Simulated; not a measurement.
# Magnetic state of MnPd from several starts

Aim: find out whether MnPd carries moments, and which collinear order costs least.

Program: an electronic-structure code. Level of theory: PBEsol; plane-wave spin-polarised DFT, collinear, default PAW files, self-consistent single point. Results are calculated unless marked as measured.

Report form: the programs' logs are mostly left out.

## (1) The starting structure

It takes space group Pm-3m (No. 221, cubic). The conventional cell has a = 3.110 Å, b = 3.110 Å, c = 3.110 Å, α = 90.00°, β = 90.00°, γ = 90.00°. Nearest to Mn lie 8 Pd at 2.69 Å. Pd has 8 Mn at 2.69 Å nearest. Farther neighbours are not listed.

Coordinates:

```cif
data_structure
_symmetry_space_group_name_H-M 'P 1'
_symmetry_Int_Tables_number 1
_cell_length_a 3.1101
_cell_length_b 3.1101
_cell_length_c 3.1101
_cell_angle_alpha 90.000
_cell_angle_beta 90.000
_cell_angle_gamma 90.000
_cell_volume 30.08
loop_
_atom_site_label
_atom_site_type_symbol
_atom_site_fract_x
_atom_site_fract_y
_atom_site_fract_z
_atom_site_occupancy
Mn1 Mn 0.00000 0.00000 0.00000 1
Pd2 Pd 0.50000 0.50000 0.50000 1
```

## (2) Order 1, typed as ferro +

The first start has every moment pointing the same way.

The input, input.yaml:

```yaml
crystal:
  lattice:
    - [3.11012508, 0.0, 0.0]
    - [0.0, 3.11012508, 0.0]
    - [0.0, 0.0, 3.11012508]
  atoms:
    - { symbol: Mn, position: [0.0, 0.0, 0.0], spin: 3.5 }
    - { symbol: Pd, position: [0.5, 0.5, 0.5] }
magnetization:
  spin_polarized: true
kpoints:
  mp_grid: { grid: [12, 12, 12] }
hamiltonian:
  xc: pbesol
scf:
  occupations: { method: fermi_dirac, width: 0.1 }
  lower_state_search: "off"
checkpoint:
  write: ground.run
  compress: false
  write_wavefunctions: false
  write_every: 100000
```

Launch:

```sh
> dft run input.yaml --threads 4 --pin off --max-ram 8192MiB --backend cpu --events-out ev --progress --plain --runs-dir out
```

Elapsed: 2.5 s, on 4 threads of Arm Neoverse V1, shared host; peak memory 0.36 GiB; 8.7 s of CPU time.

Site moment by atom:

```csv
atom,site moment (μB)
Mn1,3.93
Pd2,0.37
```

The run ends ferromagnetic, with moments up to 3.93 μB.

## (3) Order 2, typed as antiferro q=(1/2,1/2,1/2) +−

Wavevectors q are in fractions of the reciprocal vectors of the first cell as typed.

Now an order with opposed moments, at the same cutoff and smearing.

The cell is doubled to 4 atoms to hold this order.

input.yaml, the sections that differ from step 2:

```yaml
crystal:
  lattice:
    - [6.22025016, 0.0, 0.0]
    - [3.11012508, 3.11012508, 0.0]
    - [3.11012508, 0.0, 3.11012508]
  atoms:
    - { symbol: Mn, position: [0.0, 0.0, 0.0], spin: 3.5 }
    - { symbol: Mn, position: [0.5, 0.0, 0.0], spin: -3.5 }
    - { symbol: Pd, position: [0.75, 0.5, 0.5] }
    - { symbol: Pd, position: [0.25, 0.5, 0.5] }
kpoints:
  mp_grid: { grid: [6, 12, 12] }
# magnetization, hamiltonian, scf, checkpoint: as in step 2
```

The job ended after 4.4 s (4 threads; peak memory 0.48 GiB).

Site moment by atom:

```
atom  site moment (μB)
 Mn1              3.87
 Mn2             -3.87
 Pd3              0.00
 Pd4              0.00
```

The run ends antiferromagnetic, with moments up to 3.87 μB, 32.9 meV an atom below the first run in free energy.

## (4) Order 3, typed as antiferro q=(0,1/2,1/2) +−

The density is converged from the given moments; the state reached depends on that start.

The cell is doubled to 4 atoms to hold this order.

This run holds the same structure in another cell (a 6.220 → 3.110 Å, b 4.398 → 6.220 Å, α 60.0 → 45.0°, β 45.0 → 90.0°, γ 45.0 → 90.0°).

input.yaml, the sections that differ from step 3:

```yaml
crystal:
  lattice:
    - [3.11012508, 0.0, 0.0]
    - [0.0, 6.22025016, 0.0]
    - [0.0, 3.11012508, 3.11012508]
  atoms:
    - { symbol: Mn, position: [0.0, 0.0, 0.0], spin: 3.5 }
    - { symbol: Mn, position: [0.0, 0.5, 0.0], spin: -3.5 }
    - { symbol: Pd, position: [0.5, 0.0, 0.5] }
    - { symbol: Pd, position: [0.5, 0.5, 0.5] }
kpoints:
  mp_grid: { grid: [12, 6, 12] }
# magnetization, hamiltonian, scf, checkpoint: as in step 3
```

Elapsed: 11 s, on 4 threads; peak memory 0.65 GiB; 43 s of CPU time.

Site moment by atom:

```csv
atom,site moment (μB)
Mn1,3.91
Mn2,-3.91
Pd3,0.00
Pd4,0.00
```

The run ends antiferromagnetic, with moments up to 3.91 μB, 20.0 meV an atom below the first run in free energy.

## (5) Run 4 (antiferro q=(0,0,1/2) +−)

A self-consistent run from these starting moments shows which magnetic state they lead to.

The cell is doubled to 4 atoms to hold this order.

This run holds the same structure in another cell (b 6.220 → 3.110 Å, c 4.398 → 6.220 Å, α 45.0 → 90.0°).

input.yaml, the sections that differ from step 4:

```yaml
crystal:
  lattice:
    - [3.11012508, 0.0, 0.0]
    - [0.0, 3.11012508, 0.0]
    - [0.0, 0.0, 6.22025016]
  atoms:
    - { symbol: Mn, position: [0.0, 0.0, 0.0], spin: 3.5 }
    - { symbol: Mn, position: [0.0, 0.0, 0.5], spin: -3.5 }
    - { symbol: Pd, position: [0.5, 0.5, 0.25] }
    - { symbol: Pd, position: [0.5, 0.5, 0.75] }
kpoints:
  mp_grid: { grid: [12, 12, 6] }
# magnetization, hamiltonian, scf, checkpoint: as in step 4
```

The job ended after 11 s (4 threads; peak memory 0.65 GiB).

The run ends antiferromagnetic, with moments up to 3.88 μB, 12.0 meV an atom below the first run in free energy.

## (6) Energies of the orders

Lowest of the starts tried; no proof of the ground state. Ranking, by row:

| typed order | final state | order kept | energy over the lowest (meV an atom) | energy (meV a magnetic atom) | largest moment (μB) | net moment (μB a cell) | atoms |
| --- | --- | --- | --- | --- | --- | --- | --- |
| antiferro q=(1/2,1/2,1/2) +- | antiferromagnetic | yes | 0 | 0 | 3.871 | 0 | 4 |
| antiferro q=(0,1/2,1/2) +- | antiferromagnetic | yes | 12.93 | 25.85 | 3.909 | 0 | 4 |
| antiferro q=(0,0,1/2) +- | antiferromagnetic | yes | 20.93 | 41.86 | 3.877 | 0 | 4 |
| ferro + | ferromagnetic | yes | 32.9 | 65.8 | 3.928 | 4.459 | 2 |

## (7) Against a Heisenberg model

Couplings from a run on the lowest state (constrained moments), the nearest shells, then any above a tenth of the largest J:

| pair | distance (Å) | mean J (meV) | range within the shell (meV) |
| --- | --- | --- | --- |
| Mn–Mn | 3.11 | -3.81 | 0 |
| Mn–Mn | 4.40 | -0.697 | 0 |
| Mn–Mn | 5.39 | 0.428 | 0 |
| Mn–Mn | 6.22 | -0.311 | 0 |
| Mn–Mn | 6.95 | -0.313 | 0 |
| Mn–Mn | 7.62 | 0.440 | 0 |
| Mn–Mn | 8.80 | 0.666 | 0 |
| Mn–Mn | 9.33 | -0.488 | 0.87 |

With E = −Σ J e·e over ordered pairs, summed pair by pair out to 10.77 Å, the orders cost (meV a magnetic atom):

```csv
typed order,self-consistent,from the couplings
"antiferro q=(1/2,1/2,1/2) +-",0.0,0.0
"antiferro q=(0,1/2,1/2) +-",25.9,5.7
"antiferro q=(0,0,1/2) +-",41.9,54.0
ferro +,65.8,71.6
```

## (8) Summary of results

```
lowest state found                : antiferromagnetic (typed antiferro q=(1/2,1/2,1/2) +−)
largest site moment in that state : 3.87 μB
net moment a cell in that state   : 0 μB
next state                        : antiferromagnetic, 25.9 meV a magnetic atom higher
```

**Reading.** Of the runs that finished, the antiferromagnetic state from the start «antiferro q=(1/2,1/2,1/2) +−» lies lowest, with moments up to 3.87 μB, 26 meV a magnetic atom below the next, another antiferromagnetic state. The moments on Mn change by no more than 2 % between the orders, so they keep their size. A coupling run on the lowest state with moments reads a negative rotation (-6.5 meV a cell at q = (0.00, 0.00, -0.50) of its cell, a point of a coarse mesh), so another order, collinear or not, may lie lower; for orders in the ranking the self-consistent energies outweigh this reading. The couplings rank the orders as the self-consistent runs do; the largest miss is 20.1 meV, on an order at 25.9 meV. These are free energies at a smearing of 0.1 eV; extrapolated to zero width the step to the next state is 21.1 meV a magnetic atom.

Caveats: Only free energies at a smearing of 0.1 eV are compared; with states at the Fermi level the differences shift at zero width. Only 4 distinct collinear end states were compared; further patterns, canted and longer-period orders are not in the ranking. The cell is a computed entry of a database, at its computed volume; whether it is the phase that this substance takes at low temperature was not checked, so the results belong to this structure alone. The program's own search for lower states was off in the run that this rests on.

[Logs and program files are shortened in this print: banners, set-up blocks, solver, clock and traceback lines can be left out without a mark of their own.]

[Logs are printed without paths, hosts, clocks, repeated set-up lines and the standing remarks that a program may print on its own settings, such as how far it seeks lower states.]

[Hosts, paths, dates, database ids (printed as entryN), source tags and the programs' standing remarks are cut or masked in the printed files.]

[Where a cell is said to come from a database of computed structures, the database is the Materials Project.]
